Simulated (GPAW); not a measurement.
# Fe2B: which magnetic order is lowest, part 2 of 2

A self-consistent run ends on one state, which hangs on the start. Several orders of Fe2B are started in GPAW and their energies compared.

GPAW 26.7.0; PBE; plane waves with GPAW's PAW setups, scalar-relativistic.

So far. Step 2 (Run 1 (ferro ++++)): After 13 cycles the largest moment stands at 1.99 μB. Step 3 (Run 2 (antiferro q=(0,0,1/2) +--++--+)): It was cut off while still iterating. More time helps where the residual falls; where it has stalled, the mixing must change.

The database entry behind the starting cell differs from later determinations by our own check (0.1 to 0.3 % short, probably kX units), so it need not match the best structure at ambient conditions.

### Step 4. Start 3: antiferro q=(1/2,1/2,1/2) +-+-+-+-

Another pattern of signs weighs the neighbour shells otherwise.

The cell is doubled to 12 atoms to hold this order. Its mesh is chosen so that both cells sample the same points.

order3.py reads:

```python
import json
import numpy as np
from ase import Atoms
from ase.parallel import paropen, parprint
from gpaw import GPAW

atoms = Atoms(['Fe', 'Fe', 'Fe', 'Fe', 'Fe', 'Fe', 'Fe', 'Fe', 'B', 'B', 'B', 'B'],
    cell=[[-5.099, 5.099, 4.24],
         [0.0, 0.0, 4.24],
         [0.0, 5.099, 0.0]],
    scaled_positions=[[0.333, 0.667, 0.834],
         [0.833, 0.667, 0.834],
         [0.833, 0.167, 0.5],
         [0.333, 0.167, 0.5],
         [0.167, 0.333, 0.166],
         [0.667, 0.333, 0.166],
         [0.667, 0.833, 0.5],
         [0.167, 0.833, 0.5],
         [0.0, 0.75, 0.0],
         [0.5, 0.75, 0.0],
         [0.0, 0.25, 0.0],
         [0.5, 0.25, 0.0]],
    pbc=True,
    magmoms=[2.8, -2.8, 2.8, -2.8, 2.8, -2.8, 2.8, -2.8, 0.0, 0.0, 0.0, 0.0])
atoms.calc = GPAW(mode={'name': 'pw', 'ecut': 700},
    xc='PBE',
    kpts={'size': (5, 10, 10), 'gamma': True},
    occupations={'name': 'fermi-dirac', 'width': 0.05},
    convergence={'density': 1e-05, 'energy': 1e-05},
    maxiter=200,
    symmetry={'tolerance': 1e-4},
    txt='order3.txt')
e = atoms.get_potential_energy(force_consistent=True)
res = {'free_energy': e, 'energy_sigma0': atoms.get_potential_energy(), 'fermi_energy': atoms.calc.get_fermi_level()}
res['moments'] = atoms.get_magnetic_moments().tolist()
res['total'] = atoms.get_magnetic_moment()
parprint('site moments (muB):', np.round(res['moments'], 3))
parprint(f"total moment: {res['total']:.3f} muB")
parprint(f'free energy: {e:.6f} eV')
atoms.calc.write('order3.gpw')
with paropen('results.json', 'w') as f:
    json.dump(res, f)
```

Launch:

```console
> OMP_NUM_THREADS=1 mpirun -n 4 gpaw python order3.py > order3.log
```

What it wrote:

```text
Input parameters:
  mode=PW(ecut=700),
  convergence={'density': 1e-05, 'energy': 1e-05},
  kpts=MonkhorstPack(size=(5, 10, 10), gamma=True),
  maxiter=200,
  occupations=Occupations(name='fermi-dirac', width=0.05),
  symmetry=Symmetry(tolerance=0.0001),
  xc=XC(name='PBE')

Diagonalizing LCAO Hamiltonian
Converting LCAO to pw mode

             Fe
             Fe

           Fe
                 Fe
            FB    Fe

             B  Fe

                FB

                 B

Atoms  # Å, Bohr magnetons
[...]
SCF iterations
|iter     |      energy | eigst |  dens |  magmom |
|---------|-------------|-------|-------|---------|
|iter:   1|       0s | -101.909783 | +0.68 |       |  -0.0000|
|iter:   2|     194s | -101.341415 | -0.87 | -0.87 |  +0.0000|
|iter:   3|     386s | -101.055696 | -0.42 | -0.92 |  +0.0000|
|iter:   4|     591s | -101.288587 | -1.30 | -1.23 |  -0.0000|
|iter:   5|     786s | -101.551883 | -1.65 | -1.44 |  +0.0000|
|iter:   6|     983s | -101.888901 | -1.44 | -1.70 |  -0.0000|
|iter:   7|    1167s | -110.695319 | -0.08 | -1.28 |  -0.0000|
|iter:   8|    1329s | -102.424235 | -0.58 | -0.58 |  -0.0000|
|iter:   9|    1499s | -101.534546 | -0.86 | -1.05 |  +0.0000|
```

Run time: 33 min. Hardware: 4 MPI ranks of AMD EPYC 7571, shared host; peak memory 3.4 GiB.

The run was cut off at its time limit.

It was cut off while still iterating. More time helps where the residual falls; where it has stalled, the mixing must change.

### Step 5. Run 4 (no spin polarisation)

This run holds no moments, which gives a state to set the others against.

nospin.py reads:

```python
import json
import numpy as np
from ase import Atoms
from ase.parallel import paropen, parprint
from gpaw import GPAW

atoms = Atoms(['Fe', 'Fe', 'Fe', 'Fe', 'B', 'B'],
    cell=[[-2.5495, 2.5495, 2.12],
         [2.5495, -2.5495, 2.12],
         [2.5495, 2.5495, -2.12]],
    scaled_positions=[[0.167, 0.667, 0.834],
         [0.333, 0.167, 0.5],
         [0.833, 0.333, 0.166],
         [0.667, 0.833, 0.5],
         [0.75, 0.75, 0.0],
         [0.25, 0.25, 0.0]],
    pbc=True)
atoms.calc = GPAW(mode={'name': 'pw', 'ecut': 700},
    xc='PBE',
    kpts={'size': (10, 10, 10), 'gamma': True},
    occupations={'name': 'fermi-dirac', 'width': 0.05},
    convergence={'density': 1e-05, 'energy': 1e-05},
    maxiter=200,
    symmetry={'tolerance': 1e-4},
    txt='nospin.txt')
e = atoms.get_potential_energy(force_consistent=True)
res = {'free_energy': e, 'energy_sigma0': atoms.get_potential_energy(), 'fermi_energy': atoms.calc.get_fermi_level()}
parprint(f'free energy: {e:.6f} eV')
atoms.calc.write('nospin.gpw')
with paropen('results.json', 'w') as f:
    json.dump(res, f)
```

Launch:

```console
> OMP_NUM_THREADS=1 mpirun -n 4 gpaw python nospin.py > nospin.log
```

What it wrote:

```text
free energy: -50.452950 eV

--- nospin.txt ---
Input parameters:
  mode=PW(ecut=700),
  convergence={'density': 1e-05, 'energy': 1e-05},
  kpts=MonkhorstPack(size=(10, 10, 10), gamma=True),
  maxiter=200,
  occupations=Occupations(name='fermi-dirac', width=0.05),
  symmetry=Symmetry(tolerance=0.0001),
  xc=XC(name='PBE')

Diagonalizing LCAO Hamiltonian
Converting LCAO to pw mode

         B
        Fe    Fe

         B
[...]
|          0 |        -0.948 |     2.000 |
|        ... |               |           |
|         10 |         8.003 |     2.000 |
|         11 |         8.511 |     2.000 |
|         12 |         9.439 |     2.000 |
|         13 |         9.728 |     2.000 |
[...]
|         23 |        13.196 |     0.000 |
|         24 |        14.571 |     0.000 |
|         25 |        14.571 |     0.000 |
|         26 |        15.925 |     0.000 |

No gap
No difference between direct/indirect transitions

[key lines of the parts left out:]
Free energy:     -50.452950
Converged in 11 steps
dipole moment: (-7.850060, -7.850060, 6.527520)  # |e|*Ang
Fermi level: 11.078
```

Wall time 2.7 min (4 MPI ranks); peak memory 1 GiB; 11 min of CPU time.

Numbers from this step:

```
final state : non-magnetic (no spin polarisation)
```

It lies 227 meV a seeded atom over the first start.

### Step 6. The states side by side

These are free energies at a smearing of 0.05 eV, so its entropy term is in the differences. They are divided by the number of seeded atoms, so that cells of unlike size compare. Wavevectors q in the names are fractions of the reciprocal vectors of the first run's cell.

Orders:

```
               start    final state  typed order kept  energy over the lowest (meV a seeded atom)  largest site moment (μB)  net moment (μB a primitive cell)  mesh matched  CPU time (s)
          ferro ++++  ferromagnetic               yes                                           0                     1.986                             7.582           yes          1737
no spin polarisation   non-magnetic                 -                                       226.9                         0                                 0           yes         644.8
```

### Step 7. Results

```json
{
  "lower run": "with moments",
  "largest site moment": "1.99 μB",
  "next state": "non-magnetic, 227 meV a seeded atom higher",
  "energy gained by spin polarisation": "227 meV a seeded atom"
}
```

**Reading.** No opposed order could be compared. The parallel start holds moments up to 1.99 μB. 2 starts gave no converged result and are missing from the ranking; a lower order may hide there. No antiferromagnetic order was obtained, so the session says nothing on how the moments order. A measured saturation moment is set beside the cell's net spin moment, without the orbital part, divided by the number of magnetic atoms.

Calculation against experiment:

| quantity | measured | PBE |
| --- | --- | --- |
| moment (Fe) (μB) | 1.9 | 1.90 (-0.2 %) |

Measured values from arxiv:2104.13724 (2021).

How well it matches: The moment is off by -0.2 %. No cell relaxation is part of this session.

[Logs and program files are shortened in this print: banners, set-up blocks, solver, clock and traceback lines can be left out without a mark of their own.]

[Logs are printed without paths, hosts, clocks, repeated set-up lines and the standing remarks that a program may print on its own settings, such as how far it seeks lower states.]

[Hosts, paths, dates, database ids (printed as entryN), source tags and the programs' standing remarks are cut or masked in the printed files.]

[Where a cell is said to come from a database of computed structures, the database is the Materials Project.]
